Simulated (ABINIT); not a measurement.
# BN (R3m): G0W0 in ABINIT against the exchange cutoff

Wanted: the cheapest exchange cutoff that holds the gap of BN (R3m).

Main program and level: ABINIT 10.8.3; LDA and many-body steps on it, plane waves.

## (1) Starting point

Symmetry: R3m, No. 160, trigonal system. Conventional cell: a = 2.502 Å, b = 2.502 Å, c = 10.119 Å, α = 90.00°, β = 90.00°, γ = 120.00°. B has 3 N at 1.44 Å nearest. Nearest to N lie 3 B at 1.44 Å. Farther neighbours and most contacts between anions are not listed.

The cell and positions are those that the Materials Project relaxed with its own functionals (PBE, PBE+U or r2SCAN), kept fixed. This is not the form that BN usually takes at ambient conditions.

## (2) Screening, 6×6×6 mesh, 12 bands, screening to 106.1 eV

This step: ABINIT 10.8.3; RPA screening on LDA, plane waves, norm-conserving pseudopotentials.

The RPA dielectric matrix is built and inverted for each q.

File run.abi:

```
acell 3*1.0 Angstrom
rprim 
  1.251121783212 0.722335498301 3.372934403305
  -1.251121783212 0.722335498301 3.372934403305
  -0.000000000000 -1.444670996678 3.372934403289
ntypat 2
znucl 5 7
natom 2
typat 1 2
xred 
  0.999671200000 0.999671200000 0.999671200000
  0.332761800000 0.332761800000 0.332761800000
pp_dirpath "pseudos"
pseudos "B.upf, N.upf"
ecut 36
ngkpt 6 6 6
nshiftk 1
shiftk 0 0 0
kptopt 1
chksymbreak 0
istwfk *1
occopt 1
irdwfk 1
optdriver 3
nband 12
ecuteps 3.9
inclvkb 2
awtr 1
symchi 1
indata_prefix "in"
outdata_prefix "out"
tmpdata_prefix "tmp"
```

Started as:

```sh
$ OMP_NUM_THREADS=1 mpirun -n 4 abinit run.abi > log
```

What it wrote:

```text
.Version 10.8.3 of ABINIT. v10.8.2 released Aug 2026.

 Symmetries : space group R3 m (#160); Bravais hR (rhombohedral)
[... echo of the input left out ...]
== DATASET  1 ==================================================================
-   mpi_nproc: 4, omp_nthreads: 1 (-1 if OMP is not activated)

--- !DatasetInfo
iteration_state: {dtset: 1, }
dimensions: {natom: 2, nkpt: 32, mband: 12, nsppol: 1, nspinor: 1, nspden: 1, mpw: 1289, }
cutoff_energies: {ecut:  36.0, pawecutdg:  -1.0, }
electrons: {nelect:   8.00000000E+00, charge:   0.00000000E+00, occopt:   1.00000000E+00, tsmear:   1.00000000E-02, }

 SCREENING: Calculation of the susceptibility and dielectric matrices

 Based on a program developped by R.W. Godby, V. Olevano, G. Onida, and L. Reining.
 Incorporated in ABINIT by V. Olevano, G.-M. Rignanese, and M. Torrent.
.Using double precision arithmetic ; gwpc =  8

[... cell and pseudopotentials left out ...]
--------------------------------------------------------------------------------

 ==== K-mesh for the wavefunctions ====
 Number of points in the irreducible wedge :    32
[... list of points left out ...]
 Together with  6 symmetry operations and time-reversal symmetry
 yields   216 points in the full Brillouin Zone.

 ==== Q-mesh for the screening function ====
 Number of points in the irreducible wedge :    32
[... list of points left out ...]
 Together with  6 symmetry operations and time-reversal symmetry
 yields   216 points in the full Brillouin Zone.

 setmesh: FFT mesh size selected  =    25x   25x   25
          total number of points  =        15625

 vcoul_init : cutoff-mode = AUXILIARY_FUNCTION
 q-points for optical limit:   1
     1)      0.000010    0.000020    0.000030

- screening: taking advantage of time-reversal symmetry
- Maximum band index for partially occupied states nbvw = 4
- Remaining bands to be divided among processors   nbcw = 8
- Number of bands treated by each node ~2

 Number of electrons calculated from density =    8.0000; Expected =    8.0000
 average of density, n =  0.064818
 r_s =    1.5443
 omega_plasma =   24.5586 [eV]

 calculating chi0 at frequencies [eV] :
  1    0.000000E+00    0.000000E+00
  2    0.000000E+00    2.455859E+01

--------------------------------------------------------------------------------
  q-point number  1        q = ( 0.000000, 0.000000, 0.000000) [r.l.u.]
--------------------------------------------------------------------------------
[... chi0 elements left out ...]
 For q-point:  0.000010 0.000020 0.000030
  dielectric constant =   3.8717
  dielectric constant without local fields =   4.1622

  Average fulfillment of the sum rule on Im[epsilon] for q-point    1 :     23.58  [%]
[... wings left out ...]
  q-point number  2        q = ( 0.166667, 0.000000, 0.000000) [r.l.u.]
--------------------------------------------------------------------------------
[... chi0 elements left out ...]
  Average fulfillment of the sum rule on Im[epsilon] for q-point    2 :     67.40  [%]

 [... 30 further q-points ...]
```

Elapsed: 6.4 s, on 4 MPI ranks of Arm Neoverse V2, shared host; peak memory 0.49 GiB; 26 s of CPU time.

Numbers from this step:

| Quantity | Value |
| --- | --- |
| ε∞ with local fields, on this mesh, along the program's q direction | 3.872 |
| the same without local fields | 4.162 |
| plasma frequency | 24.56 eV |
| plane waves in the screening matrix | 41 |

Local fields lower ε∞ by 7 %.

## (3) 3.6 Ha

This step: G0W0 on LDA, plane waves, norm-conserving pseudopotentials.

Changes to run.abi since step 2:

```diff
@@ -23,8 +23,19 @@
 irdwfk 1
-optdriver 3
+optdriver 4
 nband 12
+gwcalctyp 0
+ecutsigx 3.6
+symsigma 1
+nkptgw 3
+kptgw 
+  -0.3333333333 0.3333333333 0.0000000000
+  0.5000000000 0.5000000000 0.0000000000
+  0.0000000000 0.0000000000 0.0000000000
+bdgw 
+  3 6
+  3 6
+  3 7
 ecuteps 3.9
-inclvkb 2
-awtr 1
-symchi 1
+irdscr 1
+ppmodel 1
 indata_prefix "in"
```

What it wrote:

```text
.Version 10.8.3 of ABINIT. v10.8.2 released Aug 2026.

 Symmetries : space group R3 m (#160); Bravais hR (rhombohedral)
[... echo of the input left out ...]
== DATASET  1 ==================================================================
-   mpi_nproc: 4, omp_nthreads: 1 (-1 if OMP is not activated)

--- !DatasetInfo
iteration_state: {dtset: 1, }
dimensions: {natom: 2, nkpt: 32, mband: 12, nsppol: 1, nspinor: 1, nspden: 1, mpw: 1289, }
cutoff_energies: {ecut:  36.0, pawecutdg:  -1.0, }
electrons: {nelect:   8.00000000E+00, charge:   0.00000000E+00, occopt:   1.00000000E+00, tsmear:   1.00000000E-02, }

 SIGMA: Calculation of the GW corrections

 Based on a program developped by R.W. Godby, V. Olevano, G. Onida, and L. Reining.
 Incorporated in ABINIT by V. Olevano, G.-M. Rignanese, and M. Torrent.
.Using double precision arithmetic ; gwpc =  8

[... cell and pseudopotentials left out ...]
--------------------------------------------------------------------------------

 ==== K-mesh for the wavefunctions ====
 Number of points in the irreducible wedge :    32
[... list of points left out ...]
 Together with  6 symmetry operations and time-reversal symmetry
 yields   216 points in the full Brillouin Zone.

 ==== Q-mesh for screening function ====
 Number of points in the irreducible wedge :    32
[... list of points left out ...]
 Together with  6 symmetry operations and time-reversal symmetry
 yields   216 points in the full Brillouin Zone.

 vcoul_init : cutoff-mode = AUXILIARY_FUNCTION
 q-points for optical limit:   1
     1)      0.000010    0.000020    0.000030
 setmesh: FFT mesh size selected  =    25x   25x   25
          total number of points  =        15625

 Number of electrons calculated from density =    8.0000; Expected =    8.0000
 average of density, n =  0.064818
 r_s =    1.5443
 omega_plasma =   24.5586 [eV]

 === KS Band Gaps ===
  >>>> For spin  1
   Minimum direct gap =   4.5877 [eV], located at k-point      :  -0.3333  0.3333  0.0000
   Fundamental gap    =   4.1319 [eV], Top of valence bands at :  -0.3333  0.3333  0.0000
                                       Bottom of conduction at :   0.5000  0.5000  0.0000
 SIGMA fundamental parameters:
 PLASMON POLE MODEL  1
 number of plane-waves for SigmaX                   35
 number of plane-waves for SigmaC and W             35
 number of plane-waves for wavefunctions          1259
 number of bands                                    12
 number of independent spin polarizations            1
 number of spinorial components                      1
 number of k-points in IBZ                          32
 number of q-points in IBZ                          32
 number of symmetry operations                       6
 number of k-points in BZ                          216
 number of q-points in BZ                          216
 number of frequencies for dSigma/dE                 9
 frequency step for dSigma/dE [eV]                0.25
 number of omega for Sigma on real axis              0
 max omega for Sigma on real axis  [eV]           0.00
 zcut for avoiding poles [eV]                     0.10

 EPSILON^-1 parameters (SCR file):
 dimension of the eps^-1 matrix on file             41
 dimension of the eps^-1 matrix used                35
 number of plane-waves for wavefunctions          1259
 number of bands                                    12
 number of q-points in IBZ                          32
 number of frequencies                               2
 number of real frequencies                          1
 number of imag frequencies                          1

 matrix elements of self-energy operator (all in [eV])

 Perturbative Calculation

--- !SelfEnergy_ee
iteration_state: {dtset: 1, }
kpoint     : [  -0.333,    0.333,    0.000, ]
spin       : 1
KS_gap     :    4.588
QP_gap     :    5.408
Delta_QP_KS:    0.820
data: !SigmaeeData |
     Band     E0 <VxcDFT>   SigX SigC(E0)      Z dSigC/dE  Sig(E)    E-E0       E
        3  -4.648 -15.963 -21.730   5.256   0.776  -0.288 -16.360  -0.397  -5.045
        4   2.395 -16.410 -18.255   3.323   0.808  -0.238 -15.216   1.193   3.588
        5   6.983 -11.164  -5.356  -3.389   0.832  -0.201  -9.150   2.013   8.996
        6  14.468  -9.591  -3.303  -3.694   0.840  -0.190  -7.411   2.180  16.648

--- !SelfEnergy_ee
iteration_state: {dtset: 1, }
kpoint     : [   0.500,    0.500,    0.000, ]
spin       : 1
KS_gap     :    5.326
QP_gap     :    6.593
Delta_QP_KS:    1.268
data: !SigmaeeData |
     Band     E0 <VxcDFT>   SigX SigC(E0)      Z dSigC/dE  Sig(E)    E-E0       E
        3  -1.762 -17.243 -21.271   4.754   0.797  -0.255 -16.665   0.578  -1.184
        4   1.201 -15.176 -17.729   3.421   0.806  -0.241 -14.477   0.699   1.900
[...]
--- !SelfEnergy_ee
iteration_state: {dtset: 1, }
kpoint     : [   0.000,    0.000,    0.000, ]
spin       : 1
KS_gap     :    6.183
QP_gap     :    6.532
Delta_QP_KS:    0.349
data: !SigmaeeData |
     Band     E0 <VxcDFT>   SigX SigC(E0)      Z dSigC/dE  Sig(E)    E-E0       E
[...]
5   7.279  -8.999  -3.873  -3.286   0.854  -0.171  -7.427   1.573   8.852
        6  14.067 -14.384  -6.389  -3.526   0.838  -0.193 -10.637   3.747  17.814
        7  14.067 -14.384  -6.389  -3.526   0.838  -0.193 -10.637   3.747  17.814

== END DATASET(S) ==============================================================
================================================================================

 -outvars: echo values of variables after computation  --------
           etotal      0.0000000000E+00
            nband          12
             nkpt          32
          spgroup         160
 [... the other variables as echoed above ...]

 Calculation completed.
```

Run time: 2.1 s. Hardware: 4 MPI ranks; peak memory 0.1 GiB.

This step gave:

```yaml
g0w0_gap_on_the_points_computed: 4.905 eV
starting_gap_on_the_mesh: 4.132 eV
k_of_the_valence_top: -0.3333, 0.3333, 0
k_of_the_conduction_bottom: 0.5, 0.5, 0
z_at_the_valence_top: 0.808
z_at_the_conduction_bottom: 0.84
least_direct_g0w0_gap_on_the_computed_points: 5.408 eV
```

## (4) 7.2 Ha

Changes to run.abi since step 3:

```diff
@@ -26,3 +26,3 @@
 gwcalctyp 0
-ecutsigx 3.6
+ecutsigx 7.2
 symsigma 1
```

What it wrote:

```text
.Version 10.8.3 of ABINIT. v10.8.2 released Aug 2026.

 Symmetries : space group R3 m (#160); Bravais hR (rhombohedral)
[... echo of the input left out ...]
== DATASET  1 ==================================================================
-   mpi_nproc: 4, omp_nthreads: 1 (-1 if OMP is not activated)

--- !DatasetInfo
iteration_state: {dtset: 1, }
dimensions: {natom: 2, nkpt: 32, mband: 12, nsppol: 1, nspinor: 1, nspden: 1, mpw: 1289, }
cutoff_energies: {ecut:  36.0, pawecutdg:  -1.0, }
electrons: {nelect:   8.00000000E+00, charge:   0.00000000E+00, occopt:   1.00000000E+00, tsmear:   1.00000000E-02, }

 SIGMA: Calculation of the GW corrections

 Based on a program developped by R.W. Godby, V. Olevano, G. Onida, and L. Reining.
 Incorporated in ABINIT by V. Olevano, G.-M. Rignanese, and M. Torrent.
.Using double precision arithmetic ; gwpc =  8

[... cell and pseudopotentials left out ...]
--------------------------------------------------------------------------------

 ==== K-mesh for the wavefunctions ====
 Number of points in the irreducible wedge :    32
[... list of points left out ...]
 Together with  6 symmetry operations and time-reversal symmetry
 yields   216 points in the full Brillouin Zone.

 ==== Q-mesh for screening function ====
 Number of points in the irreducible wedge :    32
[... list of points left out ...]
 Together with  6 symmetry operations and time-reversal symmetry
 yields   216 points in the full Brillouin Zone.

 vcoul_init : cutoff-mode = AUXILIARY_FUNCTION
 q-points for optical limit:   1
     1)      0.000010    0.000020    0.000030
 setmesh: FFT mesh size selected  =    27x   27x   27
          total number of points  =        19683

 Number of electrons calculated from density =    8.0000; Expected =    8.0000
[...]
number of plane-waves for wavefunctions          1259
 number of bands                                    12
 number of q-points in IBZ                          32
 number of frequencies                               2
 number of real frequencies                          1
 number of imag frequencies                          1

 matrix elements of self-energy operator (all in [eV])

 Perturbative Calculation

--- !SelfEnergy_ee
iteration_state: {dtset: 1, }
kpoint     : [  -0.333,    0.333,    0.000, ]
spin       : 1
KS_gap     :    4.588
QP_gap     :    6.120
Delta_QP_KS:    1.532
data: !SigmaeeData |
     Band     E0 <VxcDFT>   SigX SigC(E0)      Z dSigC/dE  Sig(E)    E-E0       E
        3  -4.648 -15.963 -22.546   5.268   0.775  -0.290 -16.982  -1.019  -5.667
        4   2.395 -16.410 -19.452   3.332   0.807  -0.239 -16.176   0.234   2.629
        5   6.983 -11.164  -5.650  -3.391   0.832  -0.202  -9.398   1.766   8.749
[...]
--- !SelfEnergy_ee
iteration_state: {dtset: 1, }
kpoint     : [   0.500,    0.500,    0.000, ]
spin       : 1
KS_gap     :    5.326
QP_gap     :    7.082
Delta_QP_KS:    1.757
data: !SigmaeeData |
     Band     E0 <VxcDFT>   SigX SigC(E0)      Z dSigC/dE  Sig(E)    E-E0       E
[...]
--- !SelfEnergy_ee
iteration_state: {dtset: 1, }
kpoint     : [   0.000,    0.000,    0.000, ]
spin       : 1
KS_gap     :    6.183
QP_gap     :    7.370
Delta_QP_KS:    1.187
data: !SigmaeeData |
     Band     E0 <VxcDFT>   SigX SigC(E0)      Z dSigC/dE  Sig(E)    E-E0       E
[...]
6  14.067 -14.384  -7.205  -3.529   0.838  -0.193 -11.325   3.059  17.126
        7  14.067 -14.384  -7.205  -3.529   0.838  -0.193 -11.325   3.059  17.126

== END DATASET(S) ==============================================================
================================================================================

 -outvars: echo values of variables after computation  --------
           etotal      0.0000000000E+00
            nband          12
             nkpt          32
          spgroup         160
 [... the other variables as echoed above ...]

 Calculation completed.
```

It took 2.3 s on 4 MPI ranks; peak memory 0.12 GiB; 8.8 s of CPU time.

This step gave:

```
G0W0 gap on the points computed              : 5.58 eV
starting gap on the mesh                     : 4.132 eV
k of the valence top                         : -0.3333, 0.3333, 0
k of the conduction bottom                   : 0.5, 0.5, 0
Z at the valence top                         : 0.807
Z at the conduction bottom                   : 0.839
least direct G0W0 gap on the computed points : 6.120 eV
```

(Part 1 of 2 ends here.)

[Paths, hosts, dates, memory and timing lines, banners, echoed tables and standing remarks are left out of the program output.]

[Logs are printed without paths, hosts, clocks, repeated set-up lines and the standing remarks that a program may print on its own settings, such as how far it seeks lower states.]

[Runs of the session that timed out or met a known fault of the program may be left out.]

[Hosts, paths, dates, database ids (printed as entryN), source tags and the programs' standing remarks are cut or masked in the printed files.]

[G0W0 gaps are taken among the corrected bands and points alone; a level outside them can change the order at an edge.]

[Where the unnamed code stands beside ABINIT at settings called matched, ABINIT's density can come from a denser mesh and the files from another edition; pairs whose starting gaps differed by over 0.03 eV were left out, so agreement reads better than it is.]
